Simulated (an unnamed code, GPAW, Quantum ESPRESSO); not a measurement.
# Angle-resolved view of monolayer H-WTe2, part 3 of 7

Wanted: the bands by layer, the work function or ionisation potential, and valence spectra of monolayer H-WTe2. Spin–orbit coupling is left out of the bands unless a step names it.

unnamed code, Quantum ESPRESSO 7.5 and GPAW 26.7.0; DFT, LDA, plane-wave PAW, default files, scalar-relativistic (the session's first sound run).

So far, gap on the k-mesh (eV): step 2 (the crystal that the slab is cut from) 0.974.

## (5) Quantum ESPRESSO: self-consistent run

This step: DFT, LDA, plane waves, ultrasoft GBRV pseudopotentials, scalar-relativistic (Quantum ESPRESSO 7.5).

The main run's cell is run in Quantum ESPRESSO, with other potentials, to see which digits hang on the program.

scf.in reads:

```
&control
  calculation = 'scf'
  prefix = 'pes'
  outdir = './tmp'
  pseudo_dir = './pp'
  tprnfor = .true.
/
&system
  ibrav = 0
  nat = 3
  ntyp = 2
  ecutwfc = 40.0
  ecutrho = 200.0
  occupations = 'smearing'
  nbnd = 21
  smearing = 'fd'
  degauss = 0.00147
/
&electrons
  conv_thr = 3e-09
  mixing_beta = 0.3
  electron_maxstep = 120
  mixing_mode = 'local-TF'
/
ATOMIC_SPECIES
Te 127.6000 te_lda_v1.uspp.F.UPF
W 183.8400 w_lda_v1.2.uspp.F.UPF
CELL_PARAMETERS angstrom
 3.560991451 -0.000000000 0.000000000
 -1.780495725 3.083909059 0.000000000
 0.000000000 0.000000000 18.585591103
ATOMIC_POSITIONS crystal
Te 0.333333333 0.666666667 0.594622575
W 0.666666667 0.333333333 0.500031721
Te 0.333333333 0.666666667 0.405442239
K_POINTS automatic
12 12 1 0 0 0
```

Command:

```sh
$ OMP_NUM_THREADS=1 mpirun -n 8 pw.x -nk 8 -in scf.in > scf.out
```

The program printed:

```text
Program PWSCF v.7.5 starts

     This program is part of the open-source Quantum ESPRESSO suite
     for quantum simulation of materials; please cite
         "P. Giannozzi et al., J. Phys.:Condens. Matter 21 395502 (2009);
         "P. Giannozzi et al., J. Phys.:Condens. Matter 29 465901 (2017);
         "P. Giannozzi et al., J. Chem. Phys. 152 154105 (2020);
          URL
     in publications or presentations arising from this work. More details at

     Parallel version (MPI & OpenMP), running on       8 processor cores
     Number of MPI processes:                 8
     Threads/MPI process:                     1

     MPI processes distributed on     1 nodes
     7919 MiB available memory on the printing compute node when the environment starts

     Current dimensions of program PWSCF are:
     Max number of different atomic species (ntypx) = 10
     Max number of k-points (npk) =  40000
     Max angular momentum in pseudopotentials (lmaxx) =  4
     Message from routine setup:
     using ibrav=0 with symmetry is DISCOURAGED, use correct ibrav instead

     K-points division:     npool     =       8
     Subspace diagonalization in iterative solution of the eigenvalue problem:
     a serial algorithm will be used

     G-vector sticks info
     --------------------
     sticks:   dense  smooth     PW     G-vecs:    dense   smooth      PW
     Sum         637     499    151                65787    47187    7847

     Using Slab Decomposition

     bravais-lattice index     =            0
     lattice parameter (alat)  =       6.7293  a.u.
     unit-cell volume          =    1377.3537 (a.u.)^3
     number of atoms/cell      =            3
     number of atomic types    =            2
     number of electrons       =        26.00
     number of Kohn-Sham states=           21
     kinetic-energy cutoff     =      40.0000  Ry
     charge density cutoff     =     200.0000  Ry
     scf convergence threshold =      3.0E-09
     mixing beta               =       0.3000
     number of iterations used =            8  local-TF  mixing
     Exchange-correlation= SLA  PZ   NOGX NOGC
                           (   1   1   0   0   0   0   0)

     celldm(1)=   6.729299  celldm(2)=   0.000000  celldm(3)=   0.000000
     celldm(4)=   0.000000  celldm(5)=   0.000000  celldm(6)=   0.000000

     crystal axes: (cart. coord. in units of alat)
               a(1) = (   1.000000  -0.000000   0.000000 )
               a(2) = (  -0.500000   0.866025   0.000000 )
               a(3) = (   0.000000   0.000000   5.219218 )

     reciprocal axes: (cart. coord. in units 2 pi/alat)
               b(1) = (  1.000000  0.577350 -0.000000 )
               b(2) = (  0.000000  1.154701 -0.000000 )
               b(3) = ( -0.000000 -0.000000  0.191600 )

     PseudoPot. # 1 for Te read from file:
     ./pp/te_lda_v1.uspp.F.UPF
     Pseudo is Ultrasoft + core correction, Zval =  6.0
     Generated by new atomic code, or converted to UPF format
     Using radial grid of  891 points,  5 beta functions with:
                l(1) =   0
                l(2) =   0
                l(3) =   1
                l(4) =   1
                l(5) =   2
     Q(r) pseudized with  6 coefficients,  rinner =    1.800   1.800   1.800
                                                       1.800   1.800

     PseudoPot. # 2 for W  read from file:
     ./pp/w_lda_v1.2.uspp.F.UPF
     Pseudo is Ultrasoft + core correction, Zval = 14.0
     Generated by new atomic code, or converted to UPF format
     Using radial grid of  923 points,  8 beta functions with:
                l(1) =   0
                l(2) =   0
                l(3) =   0
                l(4) =   1
                l(5) =   1
                l(6) =   2
                l(7) =   2
                l(8) =   3
     Q(r) pseudized with  6 coefficients,  rinner =    1.350   1.350   1.350
                                                       1.350   1.350   1.350
                                                       1.350

     atomic species   valence    mass     pseudopotential
     Te                6.00   127.60000     Te( 1.00)
     W                14.00   183.84000     W ( 1.00)

      6 Sym. Ops. (no inversion) found

   Cartesian axes

     site n.     atom                  positions (alat units)
         1        Te     tau(   1) = (  -0.0000000   0.5773503   3.1034649  )
         2        W      tau(   2) = (   0.5000000   0.2886751   2.6097746  )
         3        Te     tau(   3) = (  -0.0000000   0.5773503   2.1160915  )

     number of k points=    19  Fermi-Dirac smearing, width (Ry)=  0.0015
                       cart. coord. in units 2pi/alat
        k(    1) = (   0.0000000   0.0000000   0.0000000), wk =   0.0138889
        k(    2) = (   0.0000000   0.0962250   0.0000000), wk =   0.0833333
        k(    3) = (   0.0000000   0.1924501   0.0000000), wk =   0.0833333
        k(    4) = (   0.0000000   0.2886751   0.0000000), wk =   0.0833333
        k(    5) = (   0.0000000   0.3849002   0.0000000), wk =   0.0833333
        k(    6) = (   0.0000000   0.4811252   0.0000000), wk =   0.0833333
        k(    7) = (   0.0000000  -0.5773503   0.0000000), wk =   0.0416667
        k(    8) = (   0.0833333   0.1443376   0.0000000), wk =   0.0833333
        k(    9) = (   0.0833333   0.2405626   0.0000000), wk =   0.1666667
        k(   10) = (   0.0833333   0.3367877   0.0000000), wk =   0.1666667
        k(   11) = (   0.0833333   0.4330127   0.0000000), wk =   0.1666667
        k(   12) = (   0.0833333   0.5292377   0.0000000), wk =   0.1666667
        k(   13) = (   0.1666667   0.2886751   0.0000000), wk =   0.0833333
        k(   14) = (   0.1666667   0.3849002   0.0000000), wk =   0.1666667
        k(   15) = (   0.1666667   0.4811252   0.0000000), wk =   0.1666667
        k(   16) = (   0.1666667   0.5773503   0.0000000), wk =   0.0833333
        k(   17) = (   0.2500000   0.4330127   0.0000000), wk =   0.0833333
        k(   18) = (   0.2500000   0.5292377   0.0000000), wk =   0.1666667
        k(   19) = (   0.3333333   0.5773503   0.0000000), wk =   0.0277778

     Dense  grid:    65787 G-vectors     FFT dimensions: (  32,  32, 160)

     Smooth grid:    47187 G-vectors     FFT dimensions: (  27,  27, 144)

     Initial potential from superposition of free atoms

     starting charge      25.8994, renormalised to      26.0000

     negative rho (up, down):  6.255E-02 0.000E+00
     Starting wfcs are   21 randomized atomic wfcs

[...]
Davidson diagonalization with overlap
     ethr =  1.47E-06,  avg # of iterations =  5.4

     negative rho (up, down):  6.449E-02 0.000E+00

     total energy              =    -212.30895101 Ry
     estimated scf accuracy    <       0.00018387 Ry

     iteration #  9     ecut=    40.00 Ry     beta= 0.30
     Davidson diagonalization with overlap
     ethr =  7.07E-07,  avg # of iterations =  1.8

     negative rho (up, down):  6.554E-02 0.000E+00

     total energy              =    -212.30903715 Ry
     estimated scf accuracy    <       0.00009234 Ry

     iteration # 10     ecut=    40.00 Ry     beta= 0.30
     Davidson diagonalization with overlap
     ethr =  3.55E-07,  avg # of iterations =  4.9

     negative rho (up, down):  6.531E-02 0.000E+00

     total energy              =    -212.30904745 Ry
     estimated scf accuracy    <       0.00000509 Ry

     iteration # 11     ecut=    40.00 Ry     beta= 0.30
     Davidson diagonalization with overlap
     ethr =  1.96E-08,  avg # of iterations =  2.9

     negative rho (up, down):  6.523E-02 0.000E+00

     total energy              =    -212.30905173 Ry
     estimated scf accuracy    <       0.00000156 Ry

     iteration # 12     ecut=    40.00 Ry     beta= 0.30
     Davidson diagonalization with overlap
     ethr =  6.02E-09,  avg # of iterations =  2.3

     negative rho (up, down):  6.523E-02 0.000E+00

     total energy              =    -212.30905189 Ry
     estimated scf accuracy    <       0.00000006 Ry

     iteration # 13     ecut=    40.00 Ry     beta= 0.30
     Davidson diagonalization with overlap
     ethr =  2.50E-10,  avg # of iterations =  3.9

     negative rho (up, down):  6.523E-02 0.000E+00

     total energy              =    -212.30905191 Ry
     estimated scf accuracy    <       0.00000004 Ry

     iteration # 14     ecut=    40.00 Ry     beta= 0.30
     Davidson diagonalization with overlap
     ethr =  1.43E-10,  avg # of iterations =  2.0

     negative rho (up, down):  6.523E-02 0.000E+00

     End of self-consistent calculation

          k = 0.0000 0.0000 0.0000 (  5891 PWs)   bands (ev):

   -73.4124 -37.6077 -37.5792 -37.5792 -12.6736 -11.3541  -5.1003  -1.5324
    -1.5324  -1.2775  -0.5439  -0.5439   0.1569   3.5738   3.5738   3.8975
     3.8975   4.5645   5.1323   5.4840   6.2897

          k = 0.0000 0.0962 0.0000 (  5893 PWs)   bands (ev):

   -73.4122 -37.6065 -37.5859 -37.5807 -12.5739 -11.2930  -4.9867  -1.7990
    -1.5081  -1.4491  -0.6919  -0.4496   0.1341   3.2350   3.3247   3.6945
     3.7111   4.8133   5.2505   5.7314   6.6166

          k = 0.0000 0.1925 0.0000 (  5874 PWs)   bands (ev):

   -73.4116 -37.6039 -37.6028 -37.5848 -12.2844 -11.1165  -4.6655  -2.4773
    -1.9975  -1.2138  -1.0453  -0.4821  -0.0028   2.5691   2.8502   3.2383
     4.0150   5.1410   5.5842   6.0877   7.2803

          k = 0.0000 0.2887 0.0000 (  5862 PWs)   bands (ev):

   -73.4108 -37.6286 -37.5977 -37.5907 -11.8382 -10.8483  -4.2395  -3.3180
    -2.6574  -1.4471  -0.8739  -0.7447  -0.3303   2.2002   2.7644   2.9607
     4.3054   5.5212   6.0855   6.3636   6.9538

          k = 0.0000 0.3849 0.0000 (  5880 PWs)   bands (ev):

   -73.4100 -37.6535 -37.5968 -37.5926 -11.3049 -10.5378  -4.4739  -3.5146
    -3.3980  -1.7886  -0.9833  -0.6135  -0.5140   2.2063   2.4113   3.3911
     4.4932   5.2082   6.2156   6.4569   7.2134

          k = 0.0000 0.4811 0.0000 (  5900 PWs)   bands (ev):

   -73.4094 -37.6717 -37.6014 -37.5889 -10.8224 -10.2721  -5.1846  -3.9924
    -3.2423  -2.0116  -1.1053  -0.5657  -0.2439   2.2269   2.3608   3.8193
     4.0255   4.5827   6.2668   6.6514   7.4818

          k = 0.0000-0.5774 0.0000 (  5910 PWs)   bands (ev):

   -73.4092 -37.6785 -37.6029 -37.5877 -10.6142 -10.1639  -5.4866  -4.2215
    -3.1606  -2.0888  -1.1396  -0.4245  -0.1461   2.1785   2.4923   3.4168
     3.9900   4.6072   6.2156   6.9503   7.4579

          k = 0.0833 0.1443 0.0000 (  5867 PWs)   bands (ev):

   -73.4118 -37.6038 -37.5977 -37.5839 -12.3791 -11.1741  -4.7680  -2.2568
    -1.8179  -1.3061  -1.0558  -0.3430   0.0576   2.7806   2.8646   3.2859
     3.9412   5.0660   5.4801   6.0219   7.2295

          k = 0.0833 0.2406 0.0000 (  5874 PWs)   bands (ev):

[...]
4.2240   5.4544   5.9152   6.4144   7.4159

          k = 0.0833 0.3368 0.0000 (  5889 PWs)   bands (ev):

[...]
4.4005   5.8731   6.3149   6.4638   7.0317

          k = 0.0833 0.4330 0.0000 (  5890 PWs)   bands (ev):

[...]
4.4144   4.8720   6.5658   6.7834   7.6347

          k = 0.0833 0.5292 0.0000 (  5895 PWs)   bands (ev):

[...]
3.8664   4.2567   6.9282   7.1120   7.6589

          k = 0.1667 0.2887 0.0000 (  5883 PWs)   bands (ev):

[...]
4.3830   5.9438   6.4265   6.8924   7.0091

          k = 0.1667 0.3849 0.0000 (  5879 PWs)   bands (ev):

[...]
4.4583   5.8624   6.5871   6.9714   7.5852

          k = 0.1667 0.4811 0.0000 (  5884 PWs)   bands (ev):

[...]
4.5081   4.7490   7.1818   7.3122   7.5983

          k = 0.1667 0.5774 0.0000 (  5886 PWs)   bands (ev):

   -73.4090 -37.6706 -37.6177 -37.5863 -10.4737 -10.0691  -5.1581  -4.2256
    -3.0838  -2.4318  -1.9962  -1.1364   0.1728   1.9874   2.7789   3.2639
     4.1573   4.5293   7.2716   7.4643   7.8790

          k = 0.2500 0.4330 0.0000 (  5885 PWs)   bands (ev):

   -73.4092 -37.6601 -37.6209 -37.5877 -10.6722 -10.1691  -4.6555  -3.9187
    -3.0795  -2.5830  -2.4895  -0.9498   0.0742   2.1132   2.4147   2.8752
     4.6530   5.3837   6.6838   7.3945   7.4131

          k = 0.2500 0.5292 0.0000 (  5896 PWs)   bands (ev):

   -73.4089 -37.6617 -37.6307 -37.5859 -10.3920 -10.0120  -4.7882  -4.2313
    -3.2112  -2.6742  -2.5950  -1.1667   0.2944   1.7426   2.8394   3.0152
     4.7684   4.8832   6.1511   7.5879   8.2315

          k = 0.3333 0.5774 0.0000 (  5907 PWs)   bands (ev):

   -73.4088 -37.6550 -37.6418 -37.5853 -10.2904  -9.9515  -4.5670  -4.3177
    -3.6232  -2.7290  -2.6309  -1.2479   0.5002   1.4385   2.7117   3.3897
     4.9288   5.0919   5.4282   7.6924   8.8571

     the Fermi energy is     0.9839 ev

!    total energy              =    -212.30905191 Ry
     estimated scf accuracy    <          2.8E-09 Ry
     smearing contrib. (-TS)   =      -0.00000000 Ry
     internal energy E=F+TS    =    -212.30905191 Ry

     The total energy is F=E-TS. E is the sum of the following terms:
     one-electron contribution =    -762.50833435 Ry
     hartree contribution      =     381.88497761 Ry
     xc contribution           =     -69.96443319 Ry
     ewald contribution        =     238.27873801 Ry

     convergence has been achieved in  14 iterations

     negative rho (up, down):  6.523E-02 0.000E+00

     Forces acting on atoms (cartesian axes, Ry/au):

     atom    1 type  1   force =     0.00000000    0.00000000    0.01191220
     atom    2 type  2   force =     0.00000000    0.00000000    0.00001241
     atom    3 type  1   force =     0.00000000    0.00000000   -0.01192460

     Total force =     0.016855     Total SCF correction =     0.000014

     XML data file, charge density, pseudopotentials, collected wavefunctions

     Called by init_run:

     Called by electrons:

     Called by c_bands:

     Called by *egterg:

     Called by h_psi:

     General routines

     Parallel routines

=------------------------------------------------------------------------------=
   JOB DONE.
=------------------------------------------------------------------------------=
```

This step gave:

* free energy: -2888.6118 eV
* Fermi energy: 0.9839 eV
* gap on the k-mesh: 0.9383 eV

## (6) Quantum ESPRESSO: planar potential

pp.x writes the bare plus Hartree potential and average.x takes its planar mean, whose flat part in the vacuum is the vacuum level.

pp.in reads:

```
&inputpp
  prefix = 'pes'
  outdir = './tmp'
  filplot = 'v.dat'
  plot_num = 11
/
```

average.in reads:

```
1
v.dat
1.0
400
3
3.779
```

Command:

```sh
$ OMP_NUM_THREADS=1 pp.x -in pp.in > pp.out
$ OMP_NUM_THREADS=1 average.x < average.in > average.out
```

The program printed:

```text
[banner, memory and clock lines left out]
Program POST-PROC v.7.5 starts

          URL

     ./tmp/pes.save/

     IMPORTANT: XC functional enforced from input :
     Exchange-correlation= PZ
                           (   1   1   0   0   0   0   0)
     Any further DFT definition will be discarded
     Please, verify this is what you really want

     G-vector sticks info

     negative rho (up, down):  6.523E-02 0.000E+00

     Calling punch_plot, plot_num =  11
     Writing data to file  v.dat
     Message from routine chdens:
     namelist plot not found or invalid, exiting
```

Numbers from this step:

- ionisation potential, upper face: 5.045 eV
- upper vacuum level less the lowest empty level (Kohn–Sham affinity): 4.107 eV
- ionisation potential, lower face: 5.045 eV

From the valence-band maximum. Planar mean, electrostatic potential against z:

```
z (Å)  planar mean, electrostatic potential (eV)
    0                                       5.05
    1                                       5.05
    2                                       5.05
    3                                       5.05
    4                                       5.04
    5                                       4.99
    6                                       4.14
    7                                       9.17
    8                                       10.6
    9                                      -8.03
   10                                      -5.19
   11                                       21.3
   12                                       1.12
   13                                       4.76
   14                                       5.03
   15                                       5.04
   16                                       5.05
   17                                       5.05
   18                                       5.05
```

(Part 3 of 7 ends here.)

[Logs are printed without paths, hosts, clocks, repeated set-up lines and the standing remarks that a program may print on its own settings, such as how far it seeks lower states.]

[Hosts, paths, dates, database ids (printed as entryN), source tags and the programs' standing remarks are cut or masked in the printed files.]

[Maps of the electrostatic potential energy from the unnamed code leave out the sawtooth potential of an applied field or a dipole correction, so their vacuum need not be flat; work functions include it.]
